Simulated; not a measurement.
An input for the program (SnS2 (P6_3mc)):

```yaml
crystal:
  lattice:
    - [3.6758468805, 0.0, 0.0]
    - [-1.8379234402, 3.1833767789, 0.0]
    - [0.0, 0.0, 12.33894862]
  atoms:
    - { symbol: Sn, position: [0.33333333, 0.66666667, 0.62501007] }
    - { symbol: Sn, position: [0.66666667, 0.33333333, 0.12501007] }
    - { symbol: S, position: [0.66666667, 0.33333333, 0.74340412] }
    - { symbol: S, position: [0.33333333, 0.66666667, 0.24340412] }
    - { symbol: S, position: [0.0, 0.0, 0.00658781] }
    - { symbol: S, position: [0.0, 0.0, 0.50658781] }
kpoints:
  mp_grid: { grid: [6, 6, 2] }
hamiltonian:
  xc: lda
  pseudopotentials: { kind: paw, paw: { folder: soft_1 }, xc_functional: pbe }
scf:
  occupations: { method: fixed }
gw:
  n_empty_bands: 602
  ecut_chi: 150.0
  qp_bands: [v6, c3]
  qp_kpoints: [[0, 0, 0]]
  screening: { model: contour_deformation }
```

```sh
dft run input.yaml --threads 3 --pin off --max-ram 92160MiB --backend cuda --events-out ev --progress --plain --runs-dir out --devices 1 --max-vram 13GiB
```

Question: How long will it take on 1 × NVIDIA H100 80GB HBM3 (shared by 6 runs) with 3 threads of AMD EPYC 7R13 (Zen 3), shared host, and how much memory?

It took 35 s; on shared hardware allow 17 s to 69 s. Peak host memory was 1.8 GiB. The sizes that set the cost: 2837 plane waves a state, 14 irreducible k points, 628 bands summed, 613 plane waves in the screening and 9 SCF cycles.

The screening grows as filled bands × empty bands × pairs of k points, times the square of the screening basis for the matrix.

[Paths, hosts, dates, memory and timing lines, banners, echoed tables and standing remarks are left out of the program output.]

[Logs are printed without paths, hosts, clocks, repeated set-up lines and the standing remarks that a program may print on its own settings, such as how far it seeks lower states.]

[Runs of the session that timed out or met a known fault of the program may be left out.]

[Cells called generated may have been cut or substituted from an entry of the Crystallography Open Database or the Materials Project.]

[Hosts, paths, dates, database ids (printed as entryN), source tags and the programs' standing remarks are cut or masked in the printed files.]
